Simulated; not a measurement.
# SiC (Moissanite 3C, F-43m): modes against uniaxial strain along [110], part 2 of 3

Wanted: the shifts of the zone-centre modes of SiC (Moissanite 3C, F-43m) with strain.

DFT PBE, scalar-relativistic, plane waves, PAW; PAW set soft_1.

So far. Step 3 (Tight relaxation): The forces vanish by symmetry and the pressure is 0.000 GPa, within the tolerances set. The cell now holds 10.50 Å³/atom.

## (4) Modes at rest

The modes at rest are the reference of the series, and the response to a field gives the dielectric tensor and the Born charges.

File input.yaml:

```yaml
crystal:
  lattice:
    - [0.0, 2.1898563756, 2.1898563756]
    - [2.1898563756, 0.0, 2.1898563756]
    - [2.1898563756, 2.1898563756, 0.0]
  atoms:
    - { symbol: C, position: [0.75, 0.75, 0.75] }
    - { symbol: Si, position: [0.0, 0.0, 0.0] }
kpoints:
  mp_grid: { grid: [12, 12, 12] }
hamiltonian:
  xc: pbe
  pseudopotentials: { kind: paw, paw: { folder: soft_1 } }
scf:
  occupations: { method: fixed }
output:
  eigenvalues: true
phonons:
  method: dfpt
  dielectric: true
  rigid_motions: translations
```

On the command line:

```sh
$ dft run input.yaml --threads 4 --pin off --max-ram 10240MiB --backend cpu --events-out ev --progress --plain --runs-dir out
```

Numbers of over 12 decimals in the logs are rounded to 6 here.

The log of the run:

```text
[...]
Crystal: 2 atoms, lattice volume = 21.003 Å³
Basis set: ecut = 420 eV, 411 PW (Γ), exchange–correlation on 48×48×48 points (8 copies of the dense FFT grid, shifted against one another)
Bands: 8, of which v1, the nominal top of the filled ones, is band 4 counted from 1 (3 counted from 0)
Symmetry: 24 space group operations
k-points: 280 of 1728 (irreducible under 4 space group operations, time reversal used)
[...]
SCF iter   1: F=—  HF=-888.619143 eV  |F-HF|=—  |Δ(HF+E_count)|=         —  Δρ=1.35e-1  dr2=4.75e0  ethr=3.10e-3  ⟨swp⟩=4.5  Hψ=15544  notcnv=0  defer=259
[...]
SCF iter   8: F=-887.162946 eV  HF=-887.162946 eV  |F-HF|=1.02e-12  |Δ(HF+E_count)|=   1.02e-9  Δρ=5.39e-7  dr2=3.17e-11  ethr=1.25e-12  ⟨swp⟩=6.5  Hψ=16363  notcnv=0
SCF 1 converged in 8 iterations: F = -887.162946 eV  dr2 = 3.17e-11
[...]
NSCF: frozen V_eff on 1 k-points
DFPT response loops at Γ: preconditioner auto → none (the input reference at scf.mixing.eps_inf says where Resta's filter doesn't serve); β = 0.50; Broyden in place of MSR1
── the response to a field inside a basis, on 12×12×12 k-points: an SCF that follows is theirs, and a resumed run solves both again ──
Bands: 5, of which v1, the nominal top of the filled ones, is band 4 counted from 1 (3 counted from 0)
k-points: 182 of 1728 (irreducible under 6 space group operations, time reversal used)
[...]
Eigensolver: Dense (182 Hₖ)
SCF iter   1: F=—  HF=-887.163331 eV  |F-HF|=—  |Δ(HF+E_count)|=         —  Δρ=1.78e-4  dr2=8.97e-7  ethr=1.00e-1
[...]
SCF iter   3: F=-887.163334 eV  HF=-887.163334 eV  |F-HF|=3.71e-8  |Δ(HF+E_count)|=   7.86e-7  Δρ=1.91e-5  dr2=6.17e-8  ethr=3.00e-9
SCF 1 converged in 3 iterations: F = -887.163334 eV  dr2 = 6.17e-8
[...]
SCF converged after 8 iterations
Free energy (F): -887.162946 eV
[...]
Internal energy: -887.162946 eV  (E = F + TS)
E sigma→0 (E₀):  -887.162946 eV
Fermi energy:    9.294493 eV
[...]
--- Band table (eV; the first three rows and the last of 280) ---
[...]
--- Phonons (Γ-DFPT): 2 representative perturbations + reference, on 280 of 1728 k-points (Σ response iterations 6) ---
  k mesh reduced under 4 symmetry operations, with k and −k counted as one. Each operation leaves every solved perturbation unchanged. A smaller set is not considered because the run solves the response to a homogeneous field
  ASR residual: 2.588e-4 → 0.000e0 eV/Å²; symmetrization residual: 3.162e-7 eV/Å²
  ASR residual per site (eV/Å²): 2.59e-4 1.46e-4
  Γ frequencies (cm⁻¹): 0.00 0.00 0.00 774.91 774.91 774.91
  ε∞ (high-frequency dielectric tensor):
        7.001050    -0.000000     0.000000
       -0.000000     7.001050     0.000000
        0.000000     0.000000     7.001050
  ε⁰ (static dielectric tensor: ions relaxed, cell fixed):
       10.387850    -0.000000    -0.000000
       -0.000000    10.387850     0.000000
       -0.000000     0.000000    10.387850
  ε⁰ − ε∞ (ionic part):
        3.386800    -0.000000    -0.000000
       -0.000000     3.386800     0.000000
       -0.000000     0.000000     3.386800
  softest optical mode at Γ: 774.91 cm⁻¹; the repairs (sum rule, projections) moved no ω² at Γ by more than (2.43 cm⁻¹)²
  Born effective charges Z* (e; rows j = field, columns β = displacement):
    site 0:
        -2.70241    0.00000    0.00000
        -0.00000   -2.70241   -0.00000
         0.00000   -0.00000   -2.70241
    site 1:
         2.70241   -0.00000   -0.00000
         0.00000    2.70241    0.00000
        -0.00000    0.00000    2.70241
  Z* charge neutrality: 6.681e-4 e pre-enforcement
  solved inside a basis spanned on kpoints, on 12×12×12 k-points, its susceptibility summed on 16×16×16: ε∞ is read to err by 2.0e-2, Z* by 9.2e-3 e (field_mesh: kpoints solves on kpoints); Z* is corrected for what the basis lacks
  optical modes at Γ without the LO–TO term, one row a degenerate level:
      ω (cm⁻¹)  modes    IR ((D/Å)²/amu)
        774.91      3            60.0804
  optical modes at Γ + LO–TO along q̂ = [1.0000, 0.0000, 0.0000]:
      ω (cm⁻¹)  modes    IR ((D/Å)²/amu)
        774.91      2            40.0536
        943.92      1            20.0268
  optical modes at Γ + LO–TO along q̂ = [0.0000, 1.0000, 0.0000]:
      ω (cm⁻¹)  modes    IR ((D/Å)²/amu)
        774.91      2            40.0536
        943.92      1            20.0268
  optical modes at Γ + LO–TO along q̂ = [0.0000, 0.0000, 1.0000]:
      ω (cm⁻¹)  modes    IR ((D/Å)²/amu)
        774.91      2            40.0536
        943.92      1            20.0268
```

Elapsed: 8.6 s, on 4 threads of Arm Neoverse V2, shared host; peak memory 0.51 GiB; 31 s of CPU time.

Reading the cycles: dr2 is the Hartree energy of the density residual (eV), the measure of convergence; HF is the Harris–Foulkes estimate of the energy, which meets the free energy F at convergence.

This step gave:

| Item | Value |
| --- | --- |
| sum-rule residual before enforcement | 2.59e-4 eV/Å² |
| miss of the charge sum rule | 6.68e-4 e |
| estimated error of the dielectric tensor | 0.01971 |
| estimated error of the Born charges | 0.009189 e |
| point group | -43m |
| highest optical mode at the zone centre (no LO-TO term) | 774.9 cm⁻¹ |
| lowest optical zone-centre mode | 774.9 cm⁻¹ |
| mean high-frequency dielectric constant | 7.001 |
| largest Born charge (third of the trace) | -2.702 e |
| mean static dielectric constant | 10.39 |
| top of the zone-centre spectrum with the field | 943.9 cm⁻¹ |

Without the LO-TO term. Patterns of degenerate modes are one choice out of their space. The modes at Γ (shares of kinetic energy by element, %):

```csv
mode,frequency (cm⁻¹),symmetry,C %,Si %
1,0.0,acoustic,30,70
2,0.0,acoustic,30,70
3,0.0,acoustic,30,70
4,774.9,T2,70,30
5,774.9,T2,70,30
6,774.9,T2,70,30
```

Displacements in mode 5 (774.9 cm⁻¹), the largest set to 1:
```
C1   0.00  1.00  0.29
Si2  0.00 -0.43 -0.12
```

Optical modes at the zone centre, without and with the macroscopic field of the longitudinal modes; each column is sorted by frequency, so a row need not hold one and the same mode. Modes with and without the field, by row:

```csv
rank among optical modes,no field (cm⁻¹),"q along (1, 0, 0) (cm⁻¹)"
1,774.9,774.9
2,774.9,774.9
3,774.9,943.9
```

Born charge (rows field, columns displacement) (e), principal values of the symmetric part by kind of site:

```csv
atom,atoms with these values,low,middle,high,mean
C1,1,-2.70,-2.70,-2.70,-2.70
Si2,1,2.70,2.70,2.70,2.70
```

In full for C1:

```
-2.70  0.00  0.00
 0.00 -2.70  0.00
 0.00  0.00 -2.70
```

High-frequency dielectric tensor:

```
7.00 0.00 0.00
0.00 7.00 0.00
0.00 0.00 7.00
```

Static dielectric tensor (ions relaxed, fixed cell):

```
10.39  0.00  0.00
 0.00 10.39  0.00
 0.00  0.00 10.39
```

Transverse modes. Infrared lines, with heights relative to the strongest:

```csv
position (cm⁻¹),label,relative intensity
775,T2,100
```

Before it was imposed, the acoustic sum rule was missed by 2.6e-4 eV/Å² and the charge sum rule by 6.7e-4 e. Small misses are needed for a sound result but don't prove that mesh and cutoff are converged. The lowest optical mode is real, 775 cm⁻¹.

## (5) A member of the series: uniaxial strain of +4 % along [110]

The cell takes a uniaxial strain of +4 % along [110]. The strained length and the angles are held, while the rest of the cell and the atoms relax.

File input.yaml:

```yaml
crystal:
  lattice:
    - [0.0419350271, 2.2355156036, 2.1663511901]
    - [2.2355156036, 0.0419350271, 2.1663511901]
    - [2.2774506308, 2.2774506308, 1.0e-10]
  atoms:
    - { symbol: C, position: [0.7511953818, 0.7511953818, 0.7488046182] }
    - { symbol: Si, position: [-0.0011953818, -0.0011953818, 0.0011953818] }
  conventional_axes: [[0, 0, 1], [1, -1, 0], [1, 1, -1]]
kpoints:
  mp_grid: { grid: [12, 12, 12] }
hamiltonian:
  xc: pbe
  pseudopotentials: { kind: paw, paw: { folder: soft_1 } }
scf:
  occupations: { method: gaussian, width: 0.02 }
output:
  forces: true
  stress: true
  eigenvalues: true
relax:
  adjacent_minimum: "off"
  f_tol: 0.001
  max_steps: 60
  cell: { stress_tol: 0.01, fix: [a, angles] }
```

The log of the run:

```text
[...]
Crystal: 2 atoms, lattice volume = 21.645 Å³
Basis set: ecut = 420 eV, 419 PW (Γ), exchange–correlation on 48×48×48 points (8 copies of the dense FFT grid, shifted against one another)
Bands: 8, of which v1, the nominal top of the filled ones, is band 4 counted from 1 (3 counted from 0)
Symmetry: 4 space group operations
[...]
k-points: 280 of 1728 (time reversal used)
[...]
--- Band table (eV; the first three rows and the last of 280) ---
[...]
--- Relaxed structure (4 steps of the walk, 4 accepted, 1 SCFs on fresh bases) ---
[...]
cell:  # Å, volume = 21.5773 Å³
    - [0.041315, 2.236136, 2.158340]
    - [2.236136, 0.041315, 2.158340]
    - [2.2774506308, 2.2774506308, 1.0256447604444686e-10]
  atoms:
    - { symbol: C, position: [0.751541, 0.751541, 0.748459] }
    - { symbol: Si, position: [-0.00154066, -0.00154066, 0.00154066] }
[key lines of the parts left out:]
SCF converged after 5 iterations
Free energy (F): -887.119307 eV
Fermi energy:    9.601399 eV
P = ⅓ Tr σ = -5.3928 GPa (-53.928 kbar)
```

Elapsed: 6.7 s, on 4 threads; peak memory 0.38 GiB.

Relaxation path:

```csv
step,energy less that of the first step (eV),largest force component (eV/Å),pressure (GPa),volume (Å³)
1,0.0000,0.0499,-5.93,21.65
2,-0.0003,0.0366,-5.56,21.60
3,-0.0004,0.0053,-5.36,21.57
4,-0.0004,0.0001,-5.39,21.58
5*,-0.0004,0.0001,-5.39,21.58
```

Relaxation steps marked * repeat the geometry before them on a plane-wave basis chosen anew for their cell, so energy and pressure can jump there.

The run keeps the 4 symmetry operations that it works with, so distortions that break them were not tested.

```csv
"conventional cell, symmetrised",before,after,change
a (Å),3.102,3.104,+0.1 %
b (Å),3.221,3.221,+0.0 %
c (Å),4.333,4.317,-0.4 %
volume (Å³/atom),10.82,10.79,-0.3 %
```

The relaxed structure:

```xyz
2
Lattice="0.0413 2.2361 2.1583 2.2361 0.0413 2.1583 2.2775 2.2775 0.0000" Properties=species:S:1:pos:R:3 pbc="T T T"
C     3.4162    3.4162    3.2442
Si    0.0000    0.0000   -0.0067
```

Numbers from this step:

- pressure: -5.393 GPa
- gap on the k-mesh: 0.9924 eV
- volume per atom: 10.79 Å³

The largest force component left is 0.15 meV/Å.

## (6) Modes of this member: uniaxial strain of +4 % along [110]

The zone-centre modes follow for uniaxial strain of +4 % along [110].

input.yaml, the sections that differ from step 5:

```yaml
crystal:
  lattice:
    - [0.0413150806, 2.2361355501, 2.1583395188]
    - [2.2361355501, 0.0413150806, 2.1583395188]
    - [2.2774506308, 2.2774506308, 1.0e-10]
  atoms:
    - { symbol: C, position: [0.7515406552, 0.7515406552, 0.7484593448] }
    - { symbol: Si, position: [-0.0015406552, -0.0015406552, 0.0015406552] }
scf:
  occupations: { method: fixed }
output:
  eigenvalues: true
phonons:
  method: dfpt
# kpoints, hamiltonian: as in step 5
# relax: removed
```

The log of the run:

```text
zone centre: on kpoints.mp_grid the ground state, and the responses unless they are solved on pairs of k-points, stand on 476 of the mesh's 1728 k-points, reduced under 2 symmetry operations, with k and −k counted as one. Each operation leaves every solved displacement unchanged or reverses it
[...]
Crystal: 2 atoms, lattice volume = 21.577 Å³
Basis set: ecut = 420 eV, 419 PW (Γ), exchange–correlation on 48×48×48 points (8 copies of the dense FFT grid, shifted against one another)
Bands: 8, of which v1, the nominal top of the filled ones, is band 4 counted from 1 (3 counted from 0)
Symmetry: 4 space group operations
k-points: 476 of 1728 (irreducible under 2 space group operations, time reversal used)
[...]
SCF iter   1: F=—  HF=-888.506895 eV  |F-HF|=—  |Δ(HF+E_count)|=         —  Δρ=1.30e-1  dr2=4.60e0  ethr=3.10e-3  ⟨swp⟩=4.6  Hψ=26489  notcnv=0  defer=557
[...]
SCF iter   9: F=-887.119307 eV  HF=-887.119307 eV  |F-HF|=2.27e-12  |Δ(HF+E_count)|=  1.72e-10  Δρ=1.17e-7  dr2=1.78e-12  ethr=1.25e-12  ⟨swp⟩=7.5  Hψ=24145  notcnv=0
SCF 1 converged in 9 iterations: F = -887.119307 eV  dr2 = 1.78e-12
[...]
SCF converged after 9 iterations
Free energy (F): -887.119307 eV
[...]
Internal energy: -887.119307 eV  (E = F + TS)
E sigma→0 (E₀):  -887.119307 eV
Fermi energy:    9.105185 eV
[...]
--- Band table (eV; the first three rows and the last of 476) ---
[...]
ASR residual: 4.633e-5 → 0.000e0 eV/Å²; symmetrization residual: 5.681e-7 eV/Å²
  ASR residual per site (eV/Å²): 4.63e-5 3.08e-5
  Γ frequencies (cm⁻¹): 0.00 0.00 0.00 723.25 748.66 777.11
  non-analytic LO–TO correction: not included (Born effective charges unavailable; polar crystals: no LO–TO splitting at Γ)
```

Elapsed: 7.1 s, on 4 threads; peak memory 0.49 GiB; 26 s of CPU time.

This step gave:

```
sum-rule residual before enforcement                    : 4.63e-5 eV/Å²
point group                                             : mm2
highest optical mode at the zone centre (no LO-TO term) : 777.1 cm⁻¹
lowest optical zone-centre mode                         : 723.2 cm⁻¹
```

Without the LO-TO term. Patterns of degenerate modes are one choice out of their space. The modes at Γ (shares of kinetic energy by element, %):

```csv
mode,frequency (cm⁻¹),symmetry,C %,Si %
1,0.0,acoustic,30,70
2,0.0,acoustic,30,70
3,0.0,acoustic,30,70
4,723.2,B2,70,30
5,748.7,A1,70,30
6,777.1,B1,70,30
```

Displacements in mode 4 (723.2 cm⁻¹), the largest set to 1:
```
C1   1.00  1.00  0.00
Si2 -0.43 -0.43  0.00
```

Displacements in mode 5 (748.7 cm⁻¹), the largest set to 1:
```
C1   0.00  0.00  1.00
Si2  0.00  0.00 -0.43
```

Without the LO-TO term the lowest optical mode is real, 723 cm⁻¹, and the highest lies at 777.1 cm⁻¹.

## (7) A member of the series: uniaxial strain of -4 % along [110]

The cell takes a uniaxial strain of -4 % along [110]. The strained length and the angles are held, while the rest of the cell and the atoms relax.

File input.yaml:

```yaml
crystal:
  lattice:
    - [-0.0418755401, 2.1441376606, 2.2124965604]
    - [2.1441376606, -0.0418755401, 2.2124965604]
    - [2.1022621204, 2.1022621204, 0.0]
  atoms:
    - { symbol: C, position: [0.7485648807, 0.7485648807, 0.7514351193] }
    - { symbol: Si, position: [0.0014351193, 0.0014351193, -0.0014351193] }
  conventional_axes: [[0, 0, 1], [1, -1, 0], [1, 1, -1]]
kpoints:
  mp_grid: { grid: [12, 12, 12] }
hamiltonian:
  xc: pbe
  pseudopotentials: { kind: paw, paw: { folder: soft_1 } }
scf:
  occupations: { method: gaussian, width: 0.02 }
output:
  forces: true
  stress: true
  eigenvalues: true
relax:
  adjacent_minimum: "off"
  f_tol: 0.001
  max_steps: 60
  cell: { stress_tol: 0.01, fix: [a, angles] }
```

The log of the run:

```text
[...]
Crystal: 2 atoms, lattice volume = 20.335 Å³
Basis set: ecut = 420 eV, 395 PW (Γ), exchange–correlation on 48×48×40 points (8 copies of the dense FFT grid, shifted against one another)
Bands: 8, of which v1, the nominal top of the filled ones, is band 4 counted from 1 (3 counted from 0)
Symmetry: 4 space group operations
[...]
k-points: 280 of 1728 (time reversal used)
[...]
--- Band table (eV; the first three rows and the last of 280) ---
[...]
--- Relaxed structure (6 steps of the walk, 6 accepted, 2 SCFs on fresh bases) ---
[...]
cell:  # Å, volume = 20.3914 Å³
    - [-0.041234, 2.143496, 2.219894]
    - [2.143496, -0.041234, 2.219894]
    - [2.1022621204, 2.1022621204, -4.750888746473181e-11]
  atoms:
    - { symbol: C, position: [0.748038, 0.748038, 0.751962] }
    - { symbol: Si, position: [0.00196211, 0.00196211, -0.00196211] }
[key lines of the parts left out:]
SCF converged after 6 iterations
Free energy (F): -887.111752 eV
Fermi energy:    10.448874 eV
P = ⅓ Tr σ = 6.6904 GPa (66.904 kbar)
```

It took 10 s on 4 threads; peak memory 0.37 GiB.

[end of part 2 of 3]

[Logs are printed without paths, hosts, clocks, repeated set-up lines and the standing remarks that a program may print on its own settings, such as how far it seeks lower states.]

[Hosts, paths, dates, database ids (printed as entryN), source tags and the programs' standing remarks are cut or masked in the printed files.]
